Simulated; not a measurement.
## Te2Pt (P-3m1): phonon-mediated transition temperature

What Tc do the phonons of Te2Pt (P-3m1) give, and how does it depend on μ*? The cell shown first is the database's, unrelaxed.

Calculated with an electronic-structure code; DFT PBE, scalar-relativistic, plane waves, PAW, in the first sound run; inputs show where later runs differ.

Most raw output is cut from this account.

The database entry behind the starting cell differs from later determinations by our own check (about 0.4 % short, ideal inner coordinate), so it need not match the best structure at ambient conditions.

## 1. Starting point

Symmetry: P-3m1, No. 164, trigonal system. Conventional cell: a = 4.010 Å, b = 4.010 Å, c = 5.201 Å, α = 90.00°, β = 90.00°, γ = 120.00°. Te has 3 Pt at 2.66 Å nearest. Nearest to Pt lie 6 Te at 2.66 Å. Farther neighbours and most contacts between anions are not listed.

## 2. Coupling and resistivity: the database cell, unrelaxed

The run that gives the couplings also evaluates McMillan's and Allen and Dynes's formulas and, where asked, the Eliashberg equations, over a range of μ*.

input.yaml reads:

```yaml
crystal:
  lattice:
    - [4.01, 0.0, 0.0]
    - [-2.005, 3.4727618692, 0.0]
    - [0.0, 0.0, 5.201]
  atoms:
    - { symbol: Te, position: [0.3333333333, 0.6666666667, 0.25] }
    - { symbol: Te, position: [0.6666666667, 0.3333333333, 0.75] }
    - { symbol: Pt, position: [0.0, 0.0, 0.0] }
kpoints:
  mp_grid: { grid: [6, 6, 4] }
hamiltonian:
  xc: pbe
scf:
  occupations: { method: methfessel_paxton, width: 0.2 }
output:
  eigenvalues: true
phonons:
  method: dfpt
  qmesh: [3, 3, 2]
  temperatures: { t_max: 1000, t_step: 50 }
  qpath:
    path:
      - [[0.0, 0.0, 0.0], [0.5, 0.0, 0.0], [0.33333333, 0.33333333, 0.0], [0.0, 0.0, 0.0], [0.0, 0.0, 0.5], [0.5, 0.0, 0.5], [0.33333333, 0.33333333, 0.5], [0.0, 0.0, 0.5]]
      - [[0.5, 0.0, 0.5], [0.5, 0.0, 0.0]]
      - [[0.33333333, 0.33333333, 0.5], [0.33333333, 0.33333333, 0.0]]
    npoints: 10
  electrical_resistivity:
    mesh: [12, 12, 8]
    temperatures: [20.0, 50.0, 80.0, 100.0, 150.0, 200.0, 273.0, 300.0, 400.0, 500.0, 600.0, 800.0]
  superconductivity: { mesh: [12, 12, 8], eliashberg_equations: false }
```

Started as:

```console
$ dft run input.yaml --threads 8 --pin off --max-ram 16384MiB --backend cpu --events-out ev --progress --plain --runs-dir out
```

Wall time 5.9 min (8 threads of Arm Neoverse V1, shared host); peak memory 4 GiB.

Numbers from this step:

```
volume per atom                                                                : 24.14 Å³
metallic on mesh                                                               : yes
gap on the k-mesh                                                              : 0 eV
zero point energy                                                              : 0.07427 eV/cell
share of imaginary modes in the plain interpolation between solved wavevectors : 0
highest frequency, solved or plainly interpolated                              : 194.9 cm⁻¹
Debye temperature (second moment)                                              : 264 K
resistivity at 300 K                                                           : 19.53 μΩ cm, mean of the axes
coupling constant λ                                                            : 0.3109
density of states at the Fermi level                                           : 0.5775 states/eV a spin and cell
log mean phonon energy ħω_log                                                  : 11.64 meV
transport coupling constant λ_tr                                               : 0.3327, 0.3327, 0.3216 (xx, yy, zz)
Drude plasma energy                                                            : 4.44, 4.44, 4.253 eV (xx, yy, zz)
resistivity times mean free path                                               : 18.71, 18.71, 19.14 × 10⁻¹⁶ Ω m² (xx, yy, zz)
second-moment phonon energy ħω₂                                                : 14.54 meV
```

An empty cell: under 1 mK by a formula, or no transition down to the floor of the Eliashberg search. Transition temperatures:

| μ* | McMillan Tc (K) | Allen–Dynes Tc (K) |
| --- | --- | --- |
| 0.08 | 0.201 | 0.204 |
| 0.1 | 0.0915 | 0.0925 |
| 0.12 | 0.0333 | 0.0336 |
| 0.13 | 0.0179 | 0.018 |
| 0.14 | 0.00865 | 0.00873 |
| 0.16 | 0.00132 | 0.00133 |
| 0.2 | - | - |

## 3. Coupling and resistivity: PseudoDojo files

Another set of potentials is tried, at its own relaxed cell, which can differ from that of the runs before.

This step: DFT PBE, scalar-relativistic, plane waves, PseudoDojo norm-conserving pseudopotentials.

input.yaml, the sections that differ from step 2:

```yaml
crystal:
  lattice:
    - [4.0911210845, 0.0, 0.0]
    - [-2.0455605422, 3.5430147891, 0.0]
    - [0.0, 0.0, 5.3412923483]
  atoms:
    - { symbol: Te, position: [0.3333333333, 0.6666666667, 0.2546667675] }
    - { symbol: Te, position: [0.6666666667, 0.3333333333, 0.7453332325] }
    - { symbol: Pt, position: [0.0, 0.0, 0.0] }
hamiltonian:
  xc: pbe
  pseudopotentials: { kind: nc, accuracy: standard }
# kpoints, scf, output, phonons: as in step 2
```

Run time: 11 min. Hardware: 8 threads; peak memory 4.8 GiB; 86 min of CPU time.

Numbers from this step:

| Quantity | Value |
| --- | --- |
| volume per atom | 25.81 Å³ |
| zero point energy | 0.06488 eV/cell |
| highest frequency, solved or plainly interpolated | 165.5 cm⁻¹ |
| Debye temperature (second moment) | 228 K |
| resistivity at 300 K | 22.48 μΩ cm, mean of the axes |
| coupling constant λ | 0.3467 |
| density of states at the Fermi level | 0.6344 states/eV a spin and cell |
| log mean phonon energy ħω_log | 11.03 meV |
| transport coupling constant λ_tr | 0.3683, 0.3683, 0.3583 (xx, yy, zz) |
| Drude plasma energy | 4.346, 4.346, 4.131 eV (xx, yy, zz) |
| resistivity times mean free path | 18.65, 18.65, 20.11 × 10⁻¹⁶ Ω m² (xx, yy, zz) |
| second-moment phonon energy ħω₂ | 12.97 meV |

An empty cell: under 1 mK by a formula, or no transition down to the floor of the Eliashberg search. Transition temperatures:

```
  μ*  McMillan Tc (K)  Allen–Dynes Tc (K)
0.08            0.389               0.395
 0.1            0.212               0.215
0.12              0.1               0.101
0.13           0.0639              0.0646
0.14           0.0384              0.0388
0.16           0.0108              0.0109
 0.2                -                   -
```

## 4. Electron–phonon run: finite displacements

Finite displacements in a supercell are the other road to force constants and couplings; here with the base functional.

This step: DFT PBE, scalar-relativistic, plane waves, PAW.

input.yaml, as its differences from that of step 3:

```diff
@@ -2,8 +2,8 @@
   lattice:
-    - [4.0911210845, 0.0, 0.0]
-    - [-2.0455605422, 3.5430147891, 0.0]
-    - [0.0, 0.0, 5.3412923483]
+    - [4.0917174066, 0.0, 0.0]
+    - [-2.0458587033, 3.5435312193, 0.0]
+    - [0.0, 0.0, 5.353422181]
   atoms:
-    - { symbol: Te, position: [0.3333333333, 0.6666666667, 0.2546667675] }
-    - { symbol: Te, position: [0.6666666667, 0.3333333333, 0.7453332325] }
+    - { symbol: Te, position: [0.3333333333, 0.6666666667, 0.2542407865] }
+    - { symbol: Te, position: [0.6666666667, 0.3333333333, 0.7457592135] }
     - { symbol: Pt, position: [0.0, 0.0, 0.0] }
@@ -13,3 +13,2 @@
   xc: pbe
-  pseudopotentials: { kind: nc, accuracy: standard }
 scf:
@@ -19,4 +18,4 @@
 phonons:
-  method: dfpt
-  qmesh: [3, 3, 2]
+  method: fd
+  supercell: [3, 3, 2]
   temperatures: { t_max: 1000, t_step: 50 }
```

Run time: 8.3 min. Hardware: 8 threads; peak memory 12 GiB; 65 min of CPU time.

This step gave:

```
volume per atom                                   : 25.87 Å³
zero point energy                                 : 0.06483 eV/cell
highest frequency, solved or plainly interpolated : 165.2 cm⁻¹
resistivity at 300 K                              : 22.93 μΩ cm, mean of the axes
coupling constant λ                               : 0.3473
density of states at the Fermi level              : 0.6316 states/eV a spin and cell
log mean phonon energy ħω_log                     : 11 meV
transport coupling constant λ_tr                  : 0.3689, 0.3689, 0.3592 (xx, yy, zz)
Drude plasma energy                               : 4.307, 4.307, 4.098 eV (xx, yy, zz)
resistivity times mean free path                  : 18.86, 18.86, 20.34 × 10⁻¹⁶ Ω m² (xx, yy, zz)
second-moment phonon energy ħω₂                   : 12.96 meV
```

An empty cell: under 1 mK by a formula, or no transition down to the floor of the Eliashberg search. Transition temperatures:

```csv
μ*,McMillan Tc (K),Allen–Dynes Tc (K)
0.08,0.393,0.398
0.1,0.215,0.218
0.12,0.102,0.103
0.13,0.065,0.0658
0.14,0.0392,0.0396
0.16,0.0111,0.0112
0.2,-,-
```

Eliashberg function α²F against phonon energy; read off at these points:

| phonon energy (meV) | α²F | α²F tr |
| --- | --- | --- |
| 0.08 | 0 | 0 |
| 0.56 | 0 | 0 |
| 1.20 | 3.0e-4 | 3.0e-4 |
| 1.68 | 0.0017 | 0.0018 |
| 2.32 | 0.0038 | 0.0038 |
| 2.80 | 0.0062 | 0.0064 |
| 3.44 | 0.0114 | 0.0124 |
| 3.92 | 0.02 | 0.023 |
| 4.41 | 0.0339 | 0.0413 |
| 5.05 | 0.0343 | 0.0402 |
| 5.53 | 0.0382 | 0.0434 |
| 6.17 | 0.0432 | 0.0474 |
| 6.65 | 0.0486 | 0.0524 |
| 7.29 | 0.0616 | 0.065 |
| 7.77 | 0.0773 | 0.0795 |
| 8.25 | 0.101 | 0.103 |
| 8.89 | 0.103 | 0.107 |
| 9.37 | 0.0759 | 0.0753 |
| 10.01 | 0.0761 | 0.0704 |
| 10.49 | 0.0823 | 0.075 |
| 11.13 | 0.105 | 0.0969 |
| 11.61 | 0.119 | 0.127 |
| 12.26 | 0.186 | 0.205 |
| 12.73 | 0.197 | 0.172 |
| 13.22 | 0.341 | 0.312 |
| 13.38 | 0.449 | 0.429 |
| 13.86 | 0.276 | 0.286 |
| 14.34 | 0.184 | 0.201 |
| 14.98 | 0.241 | 0.230 |
| 15.46 | 0.0414 | 0.0396 |
| 16.10 | 0 | 0 |
| 16.58 | 0 | 0 |
| 17.06 | 0.0158 | 0.0183 |
| 17.54 | 0.365 | 0.41 |
| 17.70 | 0.242 | 0.267 |
| 18.18 | 0.198 | 0.224 |
| 18.66 | 0.373 | 0.425 |
| 18.82 | 0.211 | 0.234 |
| 19.14 | 0.249 | 0.270 |
| 19.30 | 0.200 | 0.220 |
| 19.78 | 0.282 | 0.337 |
| 19.94 | 0.202 | 0.261 |
| 20.42 | 0.0177 | 0.0312 |

Eliashberg function α²F against phonon energy; read off at these points:

```
phonon energy (meV)     α²F      Te      Pt
               0.08       0       0       0
               0.56       0       0       0
               1.20  3.0e-4  2.0e-4  1.0e-4
               1.68  0.0017   0.001  7.0e-4
               2.32  0.0038  0.0022  0.0016
               2.80  0.0062  0.0035  0.0027
               3.44  0.0114  0.0065  0.0049
               3.92    0.02  0.0114  0.0086
               4.41  0.0339  0.0195  0.0145
               5.05  0.0343  0.0197  0.0146
               5.53  0.0382  0.0219  0.0163
               6.17  0.0432  0.0246  0.0186
               6.65  0.0486  0.0275  0.0211
               7.29  0.0616  0.0345  0.0271
               7.77  0.0773  0.0427  0.0347
               8.25   0.101  0.0548  0.0462
               8.89   0.103  0.0546  0.0484
               9.37  0.0759  0.0413  0.0346
              10.01  0.0761  0.0437  0.0324
              10.49  0.0823  0.0497  0.0327
              11.13   0.105   0.069  0.0361
              11.61   0.119  0.0904  0.0283
              12.26   0.186   0.160  0.0259
              12.73   0.197   0.177  0.0196
              13.22   0.341   0.304  0.0361
              13.38   0.449   0.398  0.0513
              13.86   0.276   0.240  0.0361
              14.34   0.184   0.155  0.0287
              14.98   0.241   0.221  0.0202
              15.46  0.0414  0.0379  0.0035
              16.10       0       0       0
              16.58       0       0       0
              17.06  0.0158  0.0126  0.0032
              17.54   0.365   0.322  0.0429
              17.70   0.242   0.220  0.0225
              18.18   0.198   0.108  0.0895
              18.66   0.373   0.195   0.178
              18.82   0.211   0.116  0.0952
              19.14   0.249   0.138   0.111
              19.30   0.200   0.109  0.0909
              19.78   0.282   0.139   0.143
              19.94   0.202  0.0989   0.103
              20.42  0.0177  0.0082  0.0095
```

The coupling constant from the curve is λ = 0.35; modes below 12.7 meV give half. Distinct peaks of the Eliashberg function α²F (α²F) stand at 13.38, 14.98, 17.54, 18.66 and 19.78 meV; the one at 13.4 meV is strongest.

## 5. Outcome

```yaml
meshes: supercell 3×3×2, k 6×6×4, scattering 12×12×8
coupling_constant_lambda: 0.347
log_mean_phonon_energy_omega_log: 11 meV
allen_dynes_tc_at_mu_star_0p1: 0.218 K
allen_dynes_tc_at_mu_star_0p13: 0.0658 K
```

In words: In the last run (PBE, finite displacements, supercell 3×3×2, k 6×6×4, scattering 12×12×8), with λ = 0.35 and ħω_log = 11 meV, Tc at μ* = 0.13 is 0.065 K by McMillan's formula and 0.066 K by Allen and Dynes's. Raising μ* from 0.10 to 0.16 lowers the Allen–Dynes value from 0.22 to 0.011 K. By the run's own test λ is not converged in the fine mesh: it moves by 26 % between the two finest. The run's transport test calls it not converged in the mesh; ρ(300 K) moves by 45 % in the component that moves most. These meshes are coarse. Over the runs, λ takes the values 0.311, 0.347 and 0.347, in the order shown. No spin–orbit coupling, which matters for Pt. μ* is a typed number, phonons are harmonic, and spin fluctuations are left out; at μ* = 0.13 McMillan's formula turns 1 % in λ into about 11 % in Tc.

[Logs are printed without paths, hosts, clocks, repeated set-up lines and the standing remarks that a program may print on its own settings, such as how far it seeks lower states.]

[Hosts, paths, dates, database ids (printed as entryN), source tags and the programs' standing remarks are cut or masked in the printed files.]
